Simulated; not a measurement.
# La_Mg (0) in a 72-atom cell of MgF2 (P4_2/mnm), part 2 of 2

Aim: the structure, spin and electronic states of La_Mg in MgF2 (P4_2/mnm) with charge 0. The model is a cell of 72 host atoms with 1 Mg taken out and 1 La put in.

Plane-wave PAW DFT, PBEsol; relaxation and single points of a defect supercell.

So far: The starting structure; Relaxation, PBEsol.

## 3. Single point

Level of this step: plane-wave PAW DFT, PBEsol; single point of a neutral defect supercell on the structure relaxed with PBEsol; PAW set soft_1.

Defect states can disperse in a cell of this size, so the energy is taken again at a 2×2×2 shifted mesh, on the relaxed structure. This run also reports how far each state near the gap is spread, and the spin density at the nuclei.

The sampling is now a 2×2×2 shifted mesh.

File q0_M1.point/input.yaml:

```yaml
crystal:
  checkpoint: "../q0_M1.relax.run"
  host: checkpoint
basis:
  ecutwfc: 420
  xc_grid: 2
hamiltonian:
  xc: pbesol
  pseudopotentials: { kind: paw, paw: { folder: soft_1 }, xc_functional: pbe }
kpoints:
  mp_grid: { grid: [2, 2, 2], shift: [0.5, 0.5, 0.5] }
magnetization:
  spin_polarized: true
  initial_magnetization: 1
  spin_locking: { lock_magnetization: hard }
scf:
  occupations: { method: fermi_dirac, width: 0.01 }
  max_iter: 80
output:
  forces: true
  eigenvalues: true
  charged_corrections:
    epsilon: [2.03, 2.03, 2.06]
    static_epsilon: [5.73, 5.73, 4.84]
    defect_position: [0.5, 0.5, 0.666667]
  eigenstates: { localisation: true }
  populations: true
  efg: {}
checkpoint:
  read: "../q0_M1.relax.run"
  write: "../q0_M1.point.run"
  compress: false
  write_wavefunctions: false
  write_every: 100000
```

Launch:

```console
$ dft run input.yaml --threads 4 --pin off --max-ram 7536MiB --backend cpu --events-out ev --progress --plain --runs-dir out
```

Numbers of over 12 decimals in the logs are rounded to 6 here.

The log of the run:

```text
[...]
crystal.checkpoint: the structure is that of <dir>, a `relax` run, at its step 9: its result, under pbesol at a charge of 0 e; 72 atoms read, 0 with a starting moment; crystal.structure_sha256 for this input is
La: projections on atomic orbitals take those of the free atom [Kr 4d10] 4f0 5s2 5p6 5d1 6s2, of charge +0.00 (hamiltonian.pseudopotentials.projection_atoms); the dataset's partial waves leave at most 1.9e-5 of an orbital's norm unspanned inside its sphere
La: output.efg is read without spin–orbit coupling, which moves field gradients at and beside such atoms by some per cent and up to a factor of two; PAW files take it under magnetization.noncollinear and magnetization.spin_orbit
[...]
Crystal: 72 atoms, lattice volume = 791.292 Å³
Basis set: ecut = 420 eV, 15483 PW (Γ), exchange–correlation on 128×128×128 points (8 copies of the dense FFT grid, shifted against one another)
Bands: 361, of which v1, the nominal top of the filled ones, is band 289 counted from 1 (288 counted from 0)
Symmetry: 1 space group operations
[...]
k-points: 4 of 8 (time reversal used)
[...]
Starting moments: Σ|m| = 1 μB on 72 of 72 sites; this step starts from the density that it was given
[...]
SCF iter   8: F=-88677.322161 eV  HF=-88677.322161 eV  |F-HF|=5.82e-10  |Δ(HF+E_count)|=   7.49e-9  Δρ=4.19e-7 (↑4.19e-7 ↓3.88e-7)  dr2=2.98e-9  dr2_m=1.19e-10  M=1.000 μB ∫|m|=1.020 μB  ethr=5.28e-12  ⟨swp⟩=3.1  Hψ=6438  notcnv=0
SCF 1 converged in 8 iterations: F = -88677.322161 eV  dr2 = 2.98e-9
[...]
SCF converged after 8 iterations
Stability checked in part: among states of this total moment the steps that led to this state did not find it unstable. No probe was made; neither looks for a lower state of another moment (fixed_total_moment; see scf.lower_state_search)
Magnetization: 1.0000 μB (289.0000 up, 288.0000 down)
Absolute magnetization: 1.0203 μB (∫|ρ↑−ρ↓|, with the PAW one-centre terms)
[...]
Per-site moments (μB) at R_I (Å): [(0.00259822, 0.816639), (0.0023162, 0.811837), (0.00221936, 0.828257), [... 69 left out ...]
Free energy (F): -88677.322161 eV
[...]
Internal energy: -88677.321918 eV  (E = F + TS)
E sigma→0 (E₀):  -88677.322039 eV
Entropy (-TS):   -0.000243 eV (-0.003 meV/atom)
Fermi energy:    10.062362 (↑ 10.080028, ↓ 6.343463) eV
[...]
--- Forces (eV/Å), atoms counted from 1 ---
  atom   1  Mg    -0.00167318     0.00237785     0.00555229
  atom   2  Mg     0.00147096    -0.00152328     0.00477075
  [... 12 atoms left out ...]
  atom  15  F      0.00521872    -0.00986698     0.02309135
  [... 12 atoms left out ...]
  atom  28  F      0.00276715     0.02312254    -0.00779735
  [... 5 atoms left out ...]
  atom  34  F     -0.02042316    -0.01692797     0.00979890
  atom  35  F     -0.01217115     0.00637956     0.00519360
  [... 12 atoms left out ...]
  atom  48  F      0.01027695     0.00017966    -0.00673073
  [... 5 atoms left out ...]
  atom  54  F      0.00036380    -0.00295831     0.01087543
  [... 1 atom left out ...]
  atom  56  Mg     0.00451890     0.01121988     0.00134044
  [... 5 atoms left out ...]
  atom  62  Mg    -0.00223961     0.00057832    -0.00133941
  [... 5 atoms left out ...]
  atom  68  La    -0.01921380    -0.01225084    -0.00809878
  [... 2 atoms left out ...]
  atom  71  F      0.01358260     0.00367285    -0.01329240
  [... 1 atom left out ...]
  max |Σ_I F_I| component: 1.15e-5 eV/Å
--- PAW observables at the nuclei: V_zz in 10²¹ V/m², potentials from the cell's mean, atoms counted from 1 ---
  [... 28 lines on atoms farther from the defect left out ...]
  atom  15  F  V_zz =    -3.562082   η = 0.8035   by run symmetry: allowed
            electrostatic potential = -735.724855 V   contact ρ = 3115.866971 e/Å³   contact ρ_s (e/Å³): all electrons +0.393210, valence +0.406670
  [... 24 lines on atoms farther from the defect left out ...]
  atom  28  F  V_zz =    +5.052861   η = 0.2419   by run symmetry: allowed
[...]
atom  34  F  V_zz =    +5.061583   η = 0.2386   by run symmetry: allowed
[...]
atom  35  F  V_zz =    -2.025333   η = 0.2626   by run symmetry: allowed
[...]
atom  48  F  V_zz =    +4.476034   η = 0.9440   by run symmetry: allowed
[...]
atom  54  F  V_zz =    +4.490173   η = 0.9352   by run symmetry: allowed
[...]
atom  56  Mg V_zz =    +0.406071   η = 0.7557   by run symmetry: allowed
[...]
atom  62  Mg V_zz =    +0.408302   η = 0.7357   by run symmetry: allowed
[...]
atom  68  La V_zz =    +8.930011   η = 0.9945   by run symmetry: allowed
[...]
atom  71  F  V_zz =    -3.638249   η = 0.7393   by run symmetry: allowed
[...]
--- Band table (eV; the first three rows and the last of 8) ---
[...]
[... further k-points left out ...]
--- Löwdin populations: 72 sites ---
  site symbol       q [e]    m [muB]
     0     Mg      8.3644     0.0210
     1     Mg      8.3612     0.0187
  [... 12 atoms left out ...]
    14      F      7.5813     0.0040
  [... 12 atoms left out ...]
    27      F      7.5659     0.0020
  [... 5 atoms left out ...]
    33      F      7.5658     0.0020
    34      F      7.7194     0.0044
  [... 12 atoms left out ...]
    47      F      7.6295     0.0038
  [... 5 atoms left out ...]
    53      F      7.6287     0.0037
  [... 1 atom left out ...]
    55     Mg      8.3570     0.0191
  [... 5 atoms left out ...]
    61     Mg      8.3566     0.0186
  [... 5 atoms left out ...]
    67     La     10.1218     0.2661
  [... 2 atoms left out ...]
    70      F      7.5863     0.0042
  [... 1 atom left out ...]
  spilling = 0.004179 (of n_electrons = 577.000000)
```

The job ended after 3.5 min (4 threads of Arm Neoverse V1, shared host; peak memory 5.4 GiB).

Under PBEsol at a 2×2×2 shifted mesh the largest force component on this structure is 0.02 eV/Å.

States next to the filling edge at the first k-point, on the run's own zero (eigenstates.tsv). The participation number counts the atoms that a state is spread over, of 72; bands count from 0.

```tsv
spin	band	energy (eV)	occupation	participation	largest share on	share
down	282	2.287	1.00	27.3	F45	0.09
down	283	2.304	1.00	8.4	F24	0.30
down	284	2.336	1.00	31.0	F24	0.07
down	285	2.348	1.00	26.6	F65	0.08
down	286	2.447	1.00	15.7	F58	0.12
down	287	2.578	1.00	25.9	F24	0.10
down	288	10.107	0.00	56.7	La68	0.07
down	289	10.239	0.00	1.2	La68	0.92
down	290	10.250	0.00	1.2	La68	0.92
down	291	10.302	0.00	1.2	La68	0.91
down	292	10.341	0.00	1.1	La68	0.93
up	283	2.298	1.00	8.5	F24	0.30
up	284	2.330	1.00	31.0	F24	0.07
up	285	2.342	1.00	26.3	F65	0.09
up	286	2.442	1.00	15.6	F58	0.12
up	287	2.573	1.00	25.8	F24	0.10
up	288	10.014	1.00	25.0	La68	0.17
up	289	10.145	0.00	1.2	La68	0.91
up	290	10.177	0.00	1.2	La68	0.92
up	291	10.183	0.00	1.3	La68	0.88
up	292	10.270	0.00	1.2	La68	0.93
up	293	10.333	0.00	1.2	La68	0.91
```

Under PBEsol at the first k-point of a 2×2×2 shifted mesh, the highest filled state is spin up, spread over 25 of 72 atoms, and the lowest empty one, 0.09 eV above it, is spin down, spread over 57 of 72 atoms.

Valence electrons by atom (Löwdin), nearest atoms first, with the excess over far atoms of the same element, which can also hold differences between inequivalent host sites (the log counts sites from 0):

```tsv
atom	distance from the centre (Å)	electrons	excess
La68	0.46	10.122	-
F54	2.08	7.629	-0.149
F48	2.08	7.630	-0.148
F71	2.18	7.586	-0.192
F15	2.21	7.581	-0.196
F34	2.49	7.566	-0.212
F28	2.50	7.566	-0.212
Mg56	3.17	8.357	-0.006
```

The largest moments in the atoms' spheres: La68 0.15, Mg50 0.00, Mg32 0.00, Mg25 0.00, Mg31 0.00, Mg13 0.00 μB.

Isotropic hyperfine couplings from the contact spin densities (Fermi contact term with core polarisation, no dipolar part), the largest:

```tsv
atom	isotope	distance from the centre (Å)	contact spin density (e/Å³)	A (MHz)
F33	19F	3.31	0.711	443.3
La68	139La	0.46	4.44	418.7
F35	19F	3.26	0.658	410.1
F18	19F	4.11	0.496	309.2
F66	19F	4.10	0.487	303.4
F30	19F	5.56	0.479	298.9
F36	19F	5.56	0.479	298.7
F72	19F	4.10	0.467	291.0
F12	19F	4.11	0.467	291.0
F3	19F	3.63	0.426	265.7
```

From the caveats of place-levels on the PBEsol run of this state at a 2×2×2 shifted mesh, each cut to its opening words:

- charge 0 (1 μB): a band-filling correction moves a carrier to the host's band edge, which changes its energy by -0.107 eV
- charge 0 (1 μB): its displacements don't fall off away from the defect: farther atoms stand 0.042 Å off the host's places

## 4. What came out

| Item | Value |
| --- | --- |
| charge | 0 |
| total moment | 1.00 μB, locked in the input |
| energy gained in the first finished relaxation of this state as set up | 6.59 eV, from the randomly displaced start |
| largest displacement from the ideal sites | 0.51 Å |
| neighbours of La68 | F 2.25, F 2.25, F 2.27, F 2.28, F 2.39, F 2.39 Å |
| move of La68 off its site | 0.45 Å |
| highest filled state at the first k-point | spin up, spread over 25 of 72 atoms |
| lowest empty state at the first k-point | 0.09 eV above it, spin down, spread over 57 of 72 atoms |

At charge 0 the cell relaxes by 6.59 eV from its start (a figure that depends in part on that start) in its first finished relaxation; after the last one (PBEsol) atoms stand up to 0.51 Å from the ideal sites; at the first k-point the highest filled state is spread over 25 of 72 atoms and the lowest empty one lies 0.09 eV above it. place-levels (PBEsol) holds charge 0 at 1 μB, and puts (+1/0) at 6.89 eV (with band filling) and (0/−1) at 7.06 eV (with band filling) above the valence top, with a gap of 6.89 eV. The energy fell by 6.588 eV from the randomly displaced start; against the sites as typed, F34 ends farthest off, by 0.51 Å, once the mean shift is taken out. Under PBEsol at a 2×2×2 shifted mesh, the place-levels run that reads this state adds a band-filling term of -0.11 eV, which it does where it finds carriers beyond a band edge of the host. Under PBEsol the spin or a carrier reads as spread out; as far as it is, those hyperfine couplings shrink as the cell grows and aren't those of a centre alone. Limits: PBEsol makes the gap too small and tends to spread out bound carriers; spin–orbit coupling, which can matter with heavy atoms, is left out.

[Logs are printed without paths, hosts, clocks, repeated set-up lines and the standing remarks that a program may print on its own settings, such as how far it seeks lower states.]

[Hosts, paths, dates, database ids (printed as entryN), source tags and the programs' standing remarks are cut or masked in the printed files.]

[A defect's name tells the site on which it was built; relaxed atoms can leave that site.]

[For some hosts the program warned that the k-mesh of the response run may be too coarse for force constants and the static dielectric constant; such warnings are not shown here.]
